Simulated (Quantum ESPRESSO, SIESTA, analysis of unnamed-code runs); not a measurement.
# V_H in MgH2 (P4_2/mnm): how far do the levels depend on the basis, the mesh and the program? (SIESTA and Quantum ESPRESSO), part 2 of 6

Question: at which Fermi levels does V_H in MgH2 (P4_2/mnm) change its charge, and how much of the answer depends on the basis, the mesh and the program? The model is a cell of 72 host atoms with 1 H taken out.

SIESTA and Quantum ESPRESSO ; SIESTA numerical-orbital DFT, PBEsol, DZP basis, PseudoDojo 0.4.1 potentials converted to PSML; charged supercells in a uniform background, point-charge correction with alignment at far sites.

So far. Step 2 (Band edges): The gap at this level is 3.26 eV.

## Step 3: Relaxing each charge state

Level of this step: SIESTA numerical-orbital DFT, PBEsol, DZP basis, PseudoDojo 0.4.1 potentials converted to PSML; relaxation of all atoms of a defect supercell (SIESTA).

Each state starts from the atoms near the defect displaced at random, so that no symmetry of the ideal site is imposed. An odd electron count needs spin polarisation, and the total moment is held fixed to keep the state apart from its neighbours in spin. Basis functions without a nucleus stand at the vacant site, for electrons that may collect there. Charge 0 is shown in full.

File defect.fdf:

```
SystemName                      Mg24H47
SystemLabel                     defect
NumberOfSpecies                 3
NumberOfAtoms                   72
%block ChemicalSpeciesLabel
  1   12 Mg
  2    1 H
  3   -1 H_ghost
%endblock ChemicalSpeciesLabel
LatticeConstant                 1.0 Ang
%block LatticeVectors
     8.974648000     0.000000000     0.000000000
     0.000000000     8.974648000     0.000000000
     0.000000000     0.000000000     9.254490000
%endblock LatticeVectors
AtomicCoordinatesFormat         Fractional
%block AtomicCoordinatesAndAtomicSpecies
     0.250000000     0.250000000     0.166666667  1
     0.000000000     0.000000000     0.000000000  1
     0.347309555     0.347309555     0.000000000  2
     0.402690445     0.097309555     0.166666667  2
     0.152690445     0.152690445     0.000000000  2
     0.099621251     0.398060617     0.168668129  2
     0.252663572     0.245169118     0.500755409  1
     0.000000000     0.000000000     0.333333333  1
     0.344555259     0.345226069     0.329093827  2
     0.406587571     0.097969183     0.503807610  2
     0.152690445     0.152690445     0.333333333  2
     0.098762325     0.403773512     0.494890982  2
     0.250000000     0.250000000     0.833333333  1
     0.000000000     0.000000000     0.666666667  1
     0.351051622     0.346917129     0.670651165  2
     0.402690445     0.097309555     0.833333333  2
     0.152690445     0.152690445     0.666666667  2
     0.099446316     0.407612551     0.834786664  2
     0.246314951     0.750958606     0.162722668  1
     0.000000000     0.500000000     0.000000000  1
     0.347309555     0.847309555     0.000000000  2
     0.399092034     0.595875935     0.170549952  2
     0.152690445     0.652690445     0.000000000  2
     0.097309555     0.902690445     0.166666667  2
     0.255307688     0.750869194     0.498590752  1
    -0.002588690     0.503094422     0.337059295  1
     0.344767484     0.842618241     0.334887456  2
     0.152717048     0.647120876     0.333463467  2
     0.100425115     0.898164021     0.500890692  2
     0.244709823     0.751265395     0.832164932  1
    -0.001337466     0.504787166     0.664226210  1
     0.343500290     0.845654046     0.663065780  2
     0.406269775     0.594066358     0.830640801  2
     0.147578592     0.654895347     0.666458274  2
     0.097309555     0.902690445     0.833333333  2
     0.750000000     0.250000000     0.166666667  1
     0.500000000     0.000000000     0.000000000  1
     0.847309555     0.347309555     0.000000000  2
     0.902690445     0.097309555     0.166666667  2
     0.652690445     0.152690445     0.000000000  2
     0.601745267     0.403245351     0.163442250  2
     0.750165137     0.255558345     0.500330788  1
     0.502815222     0.000397469     0.328687036  1
     0.847309555     0.347309555     0.333333333  2
     0.902690445     0.097309555     0.500000000  2
     0.652690445     0.152690445     0.333333333  2
     0.592033512     0.401648303     0.498589295  2
     0.750000000     0.250000000     0.833333333  1
     0.499884284     0.005414996     0.667932288  1
     0.847309555     0.347309555     0.666666667  2
     0.902690445     0.097309555     0.833333333  2
     0.652690445     0.152690445     0.666666667  2
     0.593844688     0.398328185     0.833270456  2
     0.750000000     0.750000000     0.166666667  1
     0.500000000     0.500000000     0.000000000  1
     0.847309555     0.847309555     0.000000000  2
     0.902690445     0.597309555     0.166666667  2
     0.652690445     0.652690445     0.000000000  2
     0.598190093     0.901898382     0.161387377  2
     0.753135011     0.748924311     0.504342693  1
     0.499554592     0.499181429     0.328006670  1
     0.847309555     0.847309555     0.333333333  2
     0.905974597     0.599583727     0.496233965  2
     0.655073778     0.647658697     0.333139260  2
     0.594931616     0.898776110     0.503076178  2
     0.750000000     0.750000000     0.833333333  1
     0.503842503     0.503867850     0.667778184  1
     0.847309555     0.847309555     0.666666667  2
     0.902690445     0.597309555     0.833333333  2
     0.651555571     0.656676707     0.663056262  2
     0.601906392     0.905003448     0.835403705  2
     0.402690445     0.597309555     0.500000000  3
%endblock AtomicCoordinatesAndAtomicSpecies
%block kgrid.MonkhorstPack
    1   0   0  0.25
    0   1   0  0.25
    0   0   1  0.25
%endblock kgrid.MonkhorstPack
XC.Functional                   GGA
XC.Authors                      PBEsol
PAO.BasisSize                   DZP
PAO.EnergyShift                 0.005 Ry
Mesh.Cutoff                     300 Ry
Spin                            polarized
%block DM.InitSpin
    25   0.200
    34   0.200
    47   0.200
    61   0.200
    67   0.200
%endblock DM.InitSpin
Spin.Fix                        true
Spin.Total                      1.0
OccupationFunction              FD
ElectronicTemperature           0.01 eV
MaxSCFIterations                150
SCF.MustConverge                true
SCF.Mixer.Method                Pulay
SCF.Mixer.Weight                0.1
SCF.Mixer.History               10
SCF.DM.Tolerance                3.0e-4
SCF.H.Tolerance                 3.0e-3 eV
WriteForces                     true
Charge.Mulliken                 end
SaveRho                         true
SaveElectrostaticPotential      true
Charge.Hirshfeld                end
Charge.Voronoi                  end
MD.TypeOfRun                    Broyden
MD.Steps                        90
MD.MaxForceTol                  0.04 eV/Ang
MD.MaxDispl                     0.15 Ang
WriteCoorStep                   true
AtomCoorFormatOut               Fractional
%block Geometry.Constraints
  atom [72]
%endblock Geometry.Constraints
```

The run is started by

```
OMP_NUM_THREADS=1 siesta defect.fdf > defect.out
```

What it wrote:

```text
Version         : 5.4.2

                           ***********************
                           *  WELCOME TO SIESTA  *
                           ***********************

[...]
reinit: Reading from file defect.fdf

reinit: -----------------------------------------------------------------------
reinit: System Name: Mg24H47
reinit: -----------------------------------------------------------------------
reinit: System Label: defect
reinit: -----------------------------------------------------------------------

[...]
initatom: Reading input for the pseudopotentials and atomic orbitals ----------
Species number:   1 Atomic number:   12 Label: Mg
Species number:   2 Atomic number:    1 Label: H
Species number:   3 Atomic number:   -1 Label: H_ghost (floating PAOs)

[... pseudopotential checks and orbital generation ...]

prinput: Basis input

PAO.BasisType split

%block ChemicalSpeciesLabel
    1   12 Mg                      # Species index, atomic number, species label
    2    1 H                       # Species index, atomic number, species label
    3   -1 H_ghost                 # Species index, atomic number, species label
%endblock ChemicalSpeciesLabel

%block PAO.Basis                 # Define Basis set
# WARNING: This information might be incomplete!
Mg                    4                    # Species label, number of l-shells
 n=2   0   1                         # n, l, Nzeta
   2.491
   1.000
 n=3   0   2                         # n, l, Nzeta
   7.764      5.512
   1.000      1.000
 n=2   1   1                         # n, l, Nzeta
   2.793
   1.000
 n=3   1   1                         # n, l, Nzeta
   7.764
   1.000
H                     1                    # Species label, number of l-shells
 n=1   0   2 P   1                   # n, l, Nzeta, Polarization, NzetaPol
   5.796      3.744
   1.000      1.000
H_ghost               1                    # Species label, number of l-shells
 n=1   0   2 P   1                   # n, l, Nzeta, Polarization, NzetaPol
   5.796      3.744
   1.000      1.000
%endblock PAO.Basis

prinput: ----------------------------------------------------------------------

coor:   Atomic-coordinates input format  =     Fractional

[...]
siesta: System type = bulk

initatomlists: Number of atoms, orbitals, and projectors:     72   456   427

[... echo of the settings ...]

siesta: k-grid: Number of k-points = 1
siesta: k-points from Monkhorst-Pack grid
siesta: k-cutoff (effective) =     4.487 Ang
siesta: k-point supercell and displacements
siesta: k-grid:     1     0     0      0.250
siesta: k-grid:     0     1     0      0.250
siesta: k-grid:     0     0     1      0.250

diag: Algorithm                                     = D&C
diag: Absolute tolerance                            =  0.100E-15
diag: Orthogonalization factor                      =  0.100E-05

superc: Internal auxiliary supercell:     3 x     3 x     3  =      27
superc: Number of atoms, orbitals, and projectors:   1944  12312  11529

siesta: Constraint (1): pos
  [ 72 ]

                     ====================================
                        Begin Broyden opt. move =      0
                     ====================================

[...]
superc: Internal auxiliary supercell:     3 x     3 x     3  =      27
superc: Number of atoms, orbitals, and projectors:   1944  12312  11529

outcell: Unit cell vectors (Ang):
        8.974648    0.000000    0.000000
        0.000000    8.974648    0.000000
        0.000000    0.000000    9.254490

outcell: Cell vector modules (Ang)   :    8.974648    8.974648    9.254490
outcell: Cell angles (23,13,12) (deg):     90.0000     90.0000     90.0000
outcell: Cell volume (Ang**3)        :    745.3965
[...]
Initializing Density Matrix...

[...]
DM filled with atomic data (user-defined):

InitMesh: MESH = 96 x 96 x 100 = 921600
InitMesh: Mesh cutoff (required, used) =   300.000   316.235 Ry

[...]
iscf     Eharris(eV)        E_KS(eV)     FreeEng(eV)     dDmax     Ef_up Ef_dn(eV) dHmax(eV)
   scf:    1   -39374.510934   -39449.219208   -39449.219208  0.795045 -3.543140 -4.392652  4.878114
[...]
scf:    2   -39452.853237   -39451.055518   -39451.055518  0.015298 -3.443865 -4.578114  4.158321
[...]
scf:    3   -39460.219801   -39456.343711   -39456.343711  0.118868 -3.499043 -5.805812  1.659423
[...]
scf:    4   -39456.392001   -39456.400011   -39456.400011  0.025573 -3.605753 -5.913470  0.367897
[...]
scf:    5   -39456.411574   -39456.406611   -39456.406611  0.003862 -3.602764 -5.911095  0.453172
[...]
scf:    6   -39456.418882   -39456.413745   -39456.413745  0.003377 -3.655445 -5.959234  0.183700
[...]
scf:    7   -39456.415586   -39456.414844   -39456.414844  0.001601 -3.668105 -5.969001  0.107568
[...]
scf:    8   -39456.414894   -39456.414870   -39456.414870  0.000108 -3.668892 -5.969588  0.100550
[...]
scf:    9   -39456.415007   -39456.414943   -39456.414943  0.000434 -3.669166 -5.968427  0.056862
[...]
scf:   10   -39456.414981   -39456.414963   -39456.414963  0.000370 -3.668692 -5.966630  0.010394
[...]
spin moment: {S} , |S| = {        0.0        0.0    1.00000 }     1.00000

SCF Convergence by DM+H criterion
max |DM_out - DM_in|         :     0.0000362020
[...]
scf:    1   -39456.643924   -39456.610108   -39456.610108  0.004581 -3.572956 -5.861132  0.030984
[...]
scf:    2   -39456.608677   -39456.609836   -39456.609836  0.001180 -3.568740 -5.862831  0.055339
[...]
scf:    3   -39456.610534   -39456.610362   -39456.610362  0.000743 -3.571394 -5.861622  0.003418
[...]
scf:    4   -39456.610383   -39456.610374   -39456.610374  0.000098 -3.571313 -5.861224  0.002002
     spin moment: {S} , |S| = {        0.0        0.0    1.00000 }     1.00000

SCF Convergence by DM+H criterion
[...]
SCF cycle converged after 4 iterations

[...]
siesta: E_KS(eV) =           -39456.6104

siesta: Atomic forces (eV/Ang):
     1    0.007426    0.013535   -0.004976
     2   -0.002438   -0.004755   -0.013078
     3   -0.000380   -0.008342   -0.002163
     4   -0.012349    0.011606   -0.000405
     5   -0.003159    0.000003    0.003715
     6    0.000593    0.004372   -0.006443
     7   -0.016461    0.003211   -0.001527
     8   -0.007142    0.004188   -0.007663
     9   -0.008511    0.018219    0.004941
    10   -0.015946   -0.005920    0.001134
[...]
68   -0.001838   -0.001349   -0.009145
    69    0.000210   -0.002823   -0.007348
    70   -0.003834   -0.010301    0.006931
    71   -0.013251   -0.013781    0.000509
    72    0.003122   -0.002360    0.000262
   Tot   -0.062446    0.073014    0.023830
   Max    0.026247
   Res    0.008757    sqrt( Sum f_i^2 / 3N )
   Max    0.026247    constrained

Stress tensor Voigt[x,y,z,yz,xz,xy] (kbar):        0.14        0.19       -2.82       -0.37       -0.36       -0.49
[...]
outcoor: Relaxed atomic coordinates (fractional):
    0.24960614    0.24916578    0.16704094   1       1  Mg
   -0.00007052    0.00005706    0.00008172   1       2  Mg
    0.34737117    0.34694087    0.00041366   2       3  H
    0.40283009    0.09660159    0.16669320   2       4  H
    0.15246702    0.15268668   -0.00050358   2       5  H
    0.09648598    0.40130188    0.16639934   2       6  H
    0.25060750    0.25041560    0.49996588   1       7  Mg
    0.00048198   -0.00047461    0.33319463   1       8  Mg
    0.34702694    0.34739347    0.33241913   2       9  H
    0.40437439    0.09857343    0.49983491   2      10  H
    0.15327226    0.15182099    0.33381709   2      11  H
    0.09775002    0.40297455    0.49964808   2      12  H
    0.25004706    0.25010964    0.83284252   1      13  Mg
    0.00065429   -0.00037686    0.66708128   1      14  Mg
    0.34832661    0.34674997    0.66707058   2      15  H
    0.40242761    0.09738858    0.83357998   2      16  H
[...]
0.24975849    0.74973969    0.16623536   1      19  Mg
   -0.00012995    0.50009873   -0.00028504   1      20  Mg
[...]
0.25119289    0.74874004    0.49949249   1      25  Mg
    0.00021934    0.49986214    0.33221483   1      26  Mg
[...]
0.49956821    0.50015987   -0.00030400   1      55  Mg
[...]
0.74983602    0.75002381    0.49999893   1      60  Mg
    0.50013754    0.49967674    0.33059453   1      61  Mg
[...]
0.59564150    0.90096997    0.50026200   2      65  H
    0.75050597    0.75034358    0.83290557   1      66  Mg
    0.50025101    0.49964715    0.66863957   1      67  Mg
    0.84769953    0.84729395    0.66668037   2      68  H
    0.90220974    0.59706002    0.83309586   2      69  H
    0.65107953    0.65413965    0.66651973   2      70  H
    0.59955392    0.90471754    0.83353882   2      71  H
    0.40269045    0.59730956    0.50000000   3      72  H_ghost

[...]
siesta: Final energy (eV):
siesta:  Band Struct. =  -11658.060276
siesta:       Kinetic =   22697.309759
siesta:       Hartree =   14941.986239
[...]
siesta:         Exch. =   -5169.272557
siesta:         Corr. =    -346.984663
[...]
siesta:   Exch.-corr. =   -5516.257220
siesta:  Ion-electron =  -57036.198753
siesta:       Ion-ion =  -14543.450397
[...]
siesta:         Total =  -39456.610374
siesta:      Fermi_up =      -3.571313
siesta:      Fermi_dn =      -5.861224

siesta: Stress tensor (static) (eV/Ang**3):
siesta:     0.000090   -0.000305   -0.000227
siesta:    -0.000305    0.000117   -0.000231
siesta:    -0.000227   -0.000231   -0.001760

siesta: Cell volume =        745.396481 Ang**3

siesta: Pressure (static):
siesta:                Solid            Molecule  Units
siesta:           0.00000564          0.00000510  Ry/Bohr**3
siesta:           0.00051791          0.00046784  eV/Ang**3
siesta:           0.82978351          0.74956535  kBar

[...]
mulliken: Qtot =      144.000

[...]
mulliken: Qtot =      143.000

Mulliken Atomic Populations:
Atom #   charge [q] valence [e]      Sz [e]  Species
     1     0.754362    9.245638    0.001148  Mg
     2     0.742796    9.257204    0.003992  Mg
     3    -0.374251    1.374251    0.000681  H
     4    -0.378290    1.378290    0.000302  H
     5    -0.374319    1.374319    0.000446  H
     6    -0.375612    1.375612    0.001363  H
     7     0.761809    9.238191   -0.007683  Mg
     8     0.742666    9.257334    0.003920  Mg
     9    -0.368297    1.368297    0.007614  H
    10    -0.376496    1.376496    0.002776  H
    11    -0.375180    1.375180    0.000396  H
    12    -0.379288    1.379288    0.000567  H
    13     0.754493    9.245507    0.000512  Mg
    14     0.743023    9.256977    0.004072  Mg
    15    -0.369549    1.369549    0.009238  H
    16    -0.376416    1.376416    0.000432  H
[...]
19     0.763426    9.236574    0.002017  Mg
    20     0.746588    9.253412   -0.000409  Mg
[...]
25     0.634010    9.365990    0.267977  Mg
    26     0.749029    9.250971   -0.002308  Mg
[...]
55     0.745604    9.254396   -0.000432  Mg
[...]
60     0.761648    9.238352   -0.007570  Mg
    61     0.639390    9.360610    0.214861  Mg
[...]
65    -0.380369    1.380369    0.000797  H
    66     0.754589    9.245411    0.001460  Mg
    67     0.636643    9.363357    0.215912  Mg
    68    -0.374933    1.374933    0.000488  H
    69    -0.377420    1.377420    0.000295  H
    70    -0.367736    1.367736    0.007766  H
    71    -0.376340    1.376340    0.001354  H
    72     0.894309    0.105691    0.140655  H_ghost
 Total     1.000000                1.000000

[...]
Job completed
```

The steps and moves of this run count from the displaced start.

Step by step:

| step | energy less that of the first step (eV) | largest force (eV/Å) |
| --- | --- | --- |
| 0 | 0.0000 | 0.5060 |
| 1 | -0.0501 | 0.4087 |
| 2 | -0.1649 | 0.1355 |
| 3 | -0.1749 | 0.1048 |
| 4 | -0.1878 | 0.0553 |
| 5 | -0.1911 | 0.0439 |
| 6 | -0.1954 | 0.0348 |

The atoms that moved most (Å):

| atom | dx | dy | dz | length |
| --- | --- | --- | --- | --- |
| Mg26 | 0.026 | -0.029 | -0.045 | 0.060 |
| H33 | -0.034 | 0.032 | 0.025 | 0.053 |
| H27 | 0.034 | 0.032 | -0.023 | 0.052 |
| H32 | 0.039 | 0.016 | 0.031 | 0.052 |
| Mg42 | -0.001 | -0.052 | -0.005 | 0.052 |
| H22 | 0.021 | 0.001 | -0.047 | 0.051 |
| Mg7 | -0.018 | 0.047 | -0.008 | 0.051 |
| Mg60 | -0.029 | 0.010 | -0.040 | 0.051 |

Neighbours of the ideal centre at the end:

| atom | distance (Å) |
| --- | --- |
| Mg25 | 1.922 |
| Mg67 | 1.993 |
| Mg61 | 1.998 |
| H47 | 2.436 |
| H28 | 2.749 |
| H70 | 2.758 |
| H27 | 2.762 |
| H32 | 2.766 |
| H15 | 2.772 |
| H9 | 2.772 |
| H64 | 2.777 |
| H34 | 2.779 |

Energies on the run's own zero. States near gap, by row:

| spin | k | band | energy (eV) | filled by count |
| --- | --- | --- | --- | --- |
| up | 0 | 140 | -6.842 | 1 |
| up | 0 | 141 | -6.833 | 1 |
| up | 0 | 142 | -6.824 | 1 |
| up | 0 | 143 | -6.561 | 1 |
| up | 0 | 144 | -4.411 | 1 |
| up | 0 | 145 | -3.006 | 0 |
| up | 0 | 146 | -2.31 | 0 |
| up | 0 | 147 | -2.099 | 0 |
| up | 0 | 148 | -2.094 | 0 |
| down | 0 | 139 | -6.834 | 1 |
| down | 0 | 140 | -6.828 | 1 |
| down | 0 | 141 | -6.818 | 1 |
| down | 0 | 142 | -6.814 | 1 |
| down | 0 | 143 | -6.544 | 1 |
| down | 0 | 144 | -3.392 | 0 |
| down | 0 | 145 | -2.969 | 0 |
| down | 0 | 146 | -2.277 | 0 |
| down | 0 | 147 | -2.081 | 0 |

The states that were run, at one point at (¼, ¼, ¼), on 1 MPI rank of Intel Xeon Platinum 8259CL at 2.50GHz (Skylake/Cascade Lake), shared host:

| charge | moment (μB) | outcome | structures computed | largest displacement of a host atom from its site (Å) | lowest empty less highest filled level (eV) |
| --- | --- | --- | --- | --- | --- |
| 0 | 1 | converged | 7 | 0.04 | 1.02 |
| −1 | 0 | converged | 10 | 0.29 | 1.28 |
| +1 | 0 | converged | 13 | 0.27 | 3.18 |

Against the host's sites the lattice moves most at charge −1 (0.29 Å); the smallest move among the states is 0.04 Å.

(Part 2 of 6 ends here.)

[Logs are printed without paths, hosts, clocks, repeated set-up lines and the standing remarks that a program may print on its own settings, such as how far it seeks lower states.]

[Hosts, paths, dates, database ids (printed as entryN), source tags and the programs' standing remarks are cut or masked in the printed files.]

[For some hosts the program warned that the k-mesh of the response run may be too coarse for force constants and the static dielectric constant; such warnings are not shown here.]

[Charge tables in the logs are Mulliken or Hirshfeld populations, whose sizes and signs can differ; where basis functions stand at a vacancy, SIESTA counts their charge against the missing atom's valence.]

[In relaxation paths of CP2K, step 0 can be the structure after the first move, since the trajectory file begins there, and the last row can be the final structure solved once more.]

[This study's Quantum ESPRESSO runs used version 7.5.]
